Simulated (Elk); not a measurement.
# BeTe (F-43m): optical spectra by all-electron TDDFT kernels and BSE, part 2 of 2

Aim: the absorption spectrum of BeTe (F-43m) from independent particles, RPA, two TDDFT kernels and the Bethe-Salpeter equation.

Elk 11.2.3 (patched build); PBE with a scissors shift, linear response and BSE, all-electron APW+lo. Known limits of the many-body steps: not at the basis limit; coarse k mesh; bindings not settled in the k mesh.

So far. Step 8 (Adiabatic LDA kernel): ε(0) = 7.67, tallest peak 31.7 at 5.66 eV. Step 10 (BSE): ε(0) = 8.84, tallest peak 30.9 at 4.21 eV; lowest state 3.866 eV.

## (11) BSE, triplet (no exchange term)

Level of this step: Bethe-Salpeter equation on PBE with a scissors shift, all-electron APW+lo (Elk).

elk.in reads:

```
tasks
  185
  186
  187

xctype
  20

rgkmax
  8.5

gmaxvr
  18.0

lmaxapw
  10

lmaxo
  8

nxlo
  2

lorbcnd
  .true.

autolinengy
  .true.

tshift
  .false.

ngridk
  4 4 4

vkloff
  0.05 0.15 0.25

nempty
  10

swidth
  0.00551

scissor
  0.02164

gmaxrf
  2.5

wplot
  264 100 0
  0.0 0.4861

optcomp
  1 1
  2 2
  3 3

nvbse
  3

ncbse
  3

hxbse
  .false.

sppath
  './'

avec
  -0.0000000000 5.3506816417 5.3506816417
  5.3506816417 0.0000000000 5.3506816417
  5.3506816417 5.3506816417 0.0000000000

atoms
  2
  'Be.in'
  1
  0.0000000000 0.0000000000 0.0000000000
  'Te.in'
  1
  0.7500000000 0.7500000000 0.7500000000
```

Command:

```console
OMP_NUM_THREADS=4 elk > log
```

Numbers of over 12 decimals in the logs are rounded to 6 here.

Output:

```text
┌─────────────────────────────────┐
│ Elk code version 11.2.3 started │
└─────────────────────────────────┘

Info(readinput): the functional depends on the density's gradient
 muffin-tin radial points multiplied by    2.00000
 (not where nrmtscf is given)

┌────────────────────┐
│ Current task : 185 │
└────────────────────┘

Info(writehmlbse): setting up BSE Hamiltonian matrix
Info(hmldbse): 1 of 64 k-points
Info(hmldbse): 2 of 64 k-points
[... further progress lines ...]

Info(writehmlbse): BSE Hamiltonian matrix written to HMLBSE.OUT

┌────────────────────┐
│ Current task : 186 │
└────────────────────┘
Info(writeevbse): diagonalising the BSE Hamiltonian matrix

Info(writeevbse):
 BSE eigenvectors and eigenvalues written to EVBSE.OUT
 BSE eigenvalues written to EIGVAL_BSE.OUT

┌────────────────────┐
│ Current task : 187 │
└────────────────────┘

Info(dielectric_bse):
 dielectric tensor written to EPSILON_BSE_ij.OUT
 for components
  i = 1, j = 1
  i = 2, j = 2
  i = 3, j = 3

┌──────────────────┐
│ Elk code stopped │
└──────────────────┘
```

Run time: 25 s. Hardware: 4 threads of Arm Neoverse V2, shared host; peak memory 0.15 GiB.

The lowest triplet lies at 3.806 eV; without spin-orbit coupling triplets are dark, so no spectrum is read.

## (12) BSE, no direct term

Changes to elk.in since step 11:

```diff
@@ -65,3 +65,3 @@
 
-hxbse
+hdbse
   .false.
```

Command:

```console
OMP_NUM_THREADS=4 elk > log
```

Output:

```text
┌─────────────────────────────────┐
│ Elk code version 11.2.3 started │
└─────────────────────────────────┘

Info(readinput): the functional depends on the density's gradient
 muffin-tin radial points multiplied by    2.00000
 (not where nrmtscf is given)

┌────────────────────┐
│ Current task : 185 │
└────────────────────┘

Info(writehmlbse): setting up BSE Hamiltonian matrix
Info(hmlxbse): 1 of 64 k-points
Info(hmlxbse): 2 of 64 k-points
[... further progress lines ...]

Info(writehmlbse): BSE Hamiltonian matrix written to HMLBSE.OUT

┌────────────────────┐
│ Current task : 186 │
└────────────────────┘
Info(writeevbse): diagonalising the BSE Hamiltonian matrix

Info(writeevbse):
 BSE eigenvectors and eigenvalues written to EVBSE.OUT
 BSE eigenvalues written to EIGVAL_BSE.OUT

┌────────────────────┐
│ Current task : 187 │
└────────────────────┘

Info(dielectric_bse):
 dielectric tensor written to EPSILON_BSE_ij.OUT
 for components
  i = 1, j = 1
  i = 2, j = 2
  i = 3, j = 3

┌──────────────────┐
│ Elk code stopped │
└──────────────────┘
```

Run time: 9.5 s. Hardware: 4 threads; peak memory 0.15 GiB; 46 s of CPU time.

ε(0) = 7.26, tallest peak 30.2 at 5.71 eV; lowest state 4.239 eV.

## (13) BSE, fewer transitions

Changes to elk.in since step 12:

```diff
@@ -60,9 +60,6 @@
 nvbse
-  3
+  2
 
 ncbse
-  3
-
-hdbse
-  .false.
+  2
```

Command:

```console
OMP_NUM_THREADS=4 elk > log
```

Output:

```text
┌─────────────────────────────────┐
│ Elk code version 11.2.3 started │
└─────────────────────────────────┘

Info(readinput): the functional depends on the density's gradient
 muffin-tin radial points multiplied by    2.00000
 (not where nrmtscf is given)

┌────────────────────┐
│ Current task : 185 │
└────────────────────┘

Info(writehmlbse): setting up BSE Hamiltonian matrix
Info(hmlxbse): 1 of 64 k-points
Info(hmlxbse): 2 of 64 k-points
[... further progress lines ...]

Info(writehmlbse): BSE Hamiltonian matrix written to HMLBSE.OUT

┌────────────────────┐
│ Current task : 186 │
└────────────────────┘
Info(writeevbse): diagonalising the BSE Hamiltonian matrix

Info(writeevbse):
 BSE eigenvectors and eigenvalues written to EVBSE.OUT
 BSE eigenvalues written to EIGVAL_BSE.OUT

┌────────────────────┐
│ Current task : 187 │
└────────────────────┘

Info(dielectric_bse):
 dielectric tensor written to EPSILON_BSE_ij.OUT
 for components
  i = 1, j = 1
  i = 2, j = 2
  i = 3, j = 3

┌──────────────────┐
│ Elk code stopped │
└──────────────────┘
```

Wall time 23 s (4 threads); peak memory 0.14 GiB; 99 s of CPU time.

ε(0) = 7.86, tallest peak 28.8 at 4.26 eV; lowest state 3.871 eV.

## (14) BSE, beyond Tamm-Dancoff

Changes to elk.in since step 13:

```diff
@@ -60,6 +60,9 @@
 nvbse
-  2
+  3
 
 ncbse
-  2
+  3
+
+bsefull
+  .true.
```

Command:

```console
OMP_NUM_THREADS=4 elk > log
```

Output:

```text
┌─────────────────────────────────┐
│ Elk code version 11.2.3 started │
└─────────────────────────────────┘

Info(readinput): the functional depends on the density's gradient
 muffin-tin radial points multiplied by    2.00000
 (not where nrmtscf is given)

┌────────────────────┐
│ Current task : 185 │
└────────────────────┘

Info(writehmlbse): setting up BSE Hamiltonian matrix
Info(hmlxbse): 1 of 64 k-points
Info(hmlxbse): 2 of 64 k-points
[... further progress lines ...]

Info(writehmlbse): BSE Hamiltonian matrix written to HMLBSE.OUT

┌────────────────────┐
│ Current task : 186 │
└────────────────────┘
Info(writeevbse): diagonalising the BSE Hamiltonian matrix

Info(writeevbse):
 BSE eigenvectors and eigenvalues written to EVBSE.OUT
 BSE eigenvalues written to EIGVAL_BSE.OUT

┌────────────────────┐
│ Current task : 187 │
└────────────────────┘

Info(dielectric_bse):
 dielectric tensor written to EPSILON_BSE_ij.OUT
 for components
  i = 1, j = 1
  i = 2, j = 2
  i = 3, j = 3

┌──────────────────┐
│ Elk code stopped │
└──────────────────┘
```

Run time: 56 s. Hardware: 4 threads; peak memory 0.18 GiB; 3.5 min of CPU time.

ε(0) = 8.85, tallest peak 31.1 at 4.21 eV; lowest state 3.865 eV.

## (15) BSE, another G cutoff than the screening file's

Changes to elk.in since step 14:

```diff
@@ -48,3 +48,3 @@
 gmaxrf
-  2.5
+  3.5
 
@@ -64,5 +64,2 @@
   3
-
-bsefull
-  .true.
```

Command:

```console
OMP_NUM_THREADS=4 elk > log
```

Output:

```text
Program received signal SIGSEGV: Segmentation fault - invalid memory reference.

Backtrace for this error:

┌─────────────────────────────────┐
│ Elk code version 11.2.3 started │
└─────────────────────────────────┘

Info(readinput): the functional depends on the density's gradient
 muffin-tin radial points multiplied by    2.00000
 (not where nrmtscf is given)

┌────────────────────┐
│ Current task : 185 │
└────────────────────┘

Info(writehmlbse): setting up BSE Hamiltonian matrix
Info(hmlxbse): 1 of 64 k-points
Info(hmlxbse): 2 of 64 k-points
[... further progress lines ...]

Error(getcfgq): the file is not of this copy's label : EPSINV.OUT
 make it anew with this program
```

Run time: 8 s. Hardware: 4 threads; peak memory 0.15 GiB.

The run stopped with an error after 8 s.

The program's words: Error(getcfgq): the file is not of this copy's label : EPSINV.OUT make it anew with this program

The fault put into this input: another G cutoff than the screening file's.

## (16) The spectra together

All on the shifted 4×4×4 mesh, broadened by 0.15 eV. Times are wall times on 4 threads of Arm Neoverse V2, shared host, good to a factor of about two. BSE times leave out the screening step.

| level | ε(0) | tallest peak (eV) | height | lowest state (eV) | binding (eV) | time |
| --- | --- | --- | --- | --- | --- | --- |
| independent particles | 8.28 | 5.61 | 37.8 | - | - | 1.6 s |
| RPA with local fields | 7.51 | 5.66 | 30.3 | - | - | 3.2 s |
| bootstrap kernel | 8.22 | 5.56 | 29.6 | - | - | 3.3 s |
| adiabatic LDA kernel | 7.67 | 5.66 | 31.7 | - | - | 4.6 s |
| BSE | 8.84 | 4.21 | 30.9 | 3.866 | 0.361 | 33 s |
| BSE, triplet (no exchange term) | - | - | - | 3.806 | 0.420 | 25 s |
| BSE, no direct term | 7.26 | 5.71 | 30.2 | 4.239 | -0.013 | 9.5 s |
| BSE, fewer transitions | 7.86 | 4.26 | 28.8 | 3.871 | 0.355 | 23 s |
| BSE, beyond Tamm-Dancoff | 8.85 | 4.21 | 31.1 | 3.865 | 0.362 | 56 s |

## (17) Results

| Property | Result |
| --- | --- |
| PBE gap | 2.02 eV |
| TB09 gap | 2.71 eV (loop not fully converged; the shift rests on it) |
| lowest exciton, BSE | 3.87 eV (not settled in the k mesh) |
| kernel nearest to BSE | bootstrap kernel |

In words: Judged by the weight under ε₂ up to 1 eV above the direct gap, bootstrap kernel comes nearest to BSE (65 % of it); the others hold 51 % (independent particles), 46 % (adiabatic LDA kernel) and 45 % (RPA with local fields). BSE puts the lowest exciton at 3.87 eV, 0.36 eV under the least direct gap on this mesh; one mesh cell's Coulomb term is 0.38 eV, so the binding is not shown settled. Local fields lower ε(0) from 8.28 to 7.51. BSE gives 8.84 from its narrow window of bands, against 7.26 without the direct term. No kernel puts its tallest peak under the direct gap; smaller peaks under it are not judged by this test. The variant «triplet (no exchange term)» moves the lowest state by −0.059 eV. The variant «no direct term» moves the lowest state by +0.374 eV. The variant «fewer transitions» moves the lowest state by +0.006 eV. The variant «beyond Tamm-Dancoff» moves the lowest state by under 1 meV. The mesh is coarse, so peak shapes are jagged and only trends between levels carry over. The shifted mesh breaks the symmetry, so axes that should agree can differ.

[Paths, hosts, dates, memory and timing lines, banners, echoed tables and standing remarks are left out of the program output.]

[Logs are printed without paths, hosts, clocks, repeated set-up lines and the standing remarks that a program may print on its own settings, such as how far it seeks lower states.]

[Runs of the session that timed out or met a known fault of the program may be left out.]

[Hosts, paths, dates, database ids (printed as entryN), source tags and the programs' standing remarks are cut or masked in the printed files.]
